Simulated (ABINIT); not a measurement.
Records of electronic-structure calculations.

## TaS2 (R3m): zone-centre phonons

Symmetry: R3m, No. 160, trigonal system. The conventional cell has a = 3.267 Å, b = 3.267 Å, c = 17.708 Å, α = 90.00°, β = 90.00°, γ = 120.00°. Nearest to Ta lie 6 S at 2.44 Å. Nearest to S lie 3 Ta at 2.44 Å. S has 3 Ta at 2.44 Å nearest. Farther neighbours and most contacts between anions are not listed.

```
Ta S
1.0
     1.63331    0.94299    5.90277
    -1.63331    0.94299    5.90277
     0.00000   -1.88599    5.90277
Ta S
1 2
Cartesian
  0.0000 0.0000 14.7576
  0.0000 0.0000 7.3013
  0.0000 0.0000 10.4005
```

```yaml
method: DFT LDA, scalar-relativistic, plane waves, PseudoDojo norm-conserving pseudopotentials
program: ABINIT 10.8.3
settings_of_one_run: cutoff 25 Ha, 9×9×9 k-mesh, nonlocal form spherical harmonics, Gaussian occupations, smearing width 0.01 Ha, q point (0, 0, 0), tolvrs 1.00e-10
notes: Spin-orbit coupling is left out, which can matter for the heavy elements here. In a metal the frequencies hang on the k mesh and the smearing, most of all near Kohn anomalies. The runs are without spin polarisation, although the cell has an odd electron count or an open d or f shell, so a magnetic state was not tested. The structure comes from a database and need not be the phase that is stable at ambient conditions.
space_group_after_relaxation: R3m
volume_per_atom: 18.2 Å³
highest_optical_zone_centre_mode_no_lo_to_term: 399.1 cm⁻¹
lowest_optical_zone_centre_mode: 234.0 cm⁻¹
imaginary_optical_modes_at_the_zone_centre_no_q_mesh_in_this_session: none
```

At the LDA level the optical modes of TaS2 (R3m) at the zone centre run from 234 to 399 cm⁻¹. These are harmonic frequencies at zero temperature: anharmonic shifts and linewidths and thermal expansion are left out.

Wall times in the study that this comes from, which may hold more runs than are used here (ABINIT, LDA, TaS2, 3 atoms), on shared hosts:

| run | k-mesh | cutoff | hardware | runs | wall time |
| --- | --- | --- | --- | --- | --- |
| single point | 6×6×6 | 25 Ha | 16 MPI ranks of Arm Neoverse V1 | 1 | 13 s |
| relax cell and atoms | 9×9×9 | 32 Ha | 16 MPI ranks of Arm Neoverse V1 | 1 | 17 min |
| single point | 9×9×9 | 25 Ha | 16 MPI ranks of Arm Neoverse V1 | 1 | 37 s |
| zone-centre linear response | 9×9×9 | 25 Ha | 16 MPI ranks of Arm Neoverse V1 | 1 | 3.4 min |
| zone-centre analysis | 9×9×9 | 25 Ha | 1 thread of Arm Neoverse V1 | 2 | 0.5 to 0.51 s each |

Each time is that of one step. Some steps read the files of earlier runs, which need not all be listed here.

[Host names and launcher messages were left out of these logs when they were recorded.]

[Logs are printed without paths, hosts, clocks, repeated set-up lines and the standing remarks that a program may print on its own settings, such as how far it seeks lower states.]

[Hosts, paths, dates, database ids (printed as entryN), source tags and the programs' standing remarks are cut or masked in the printed files.]
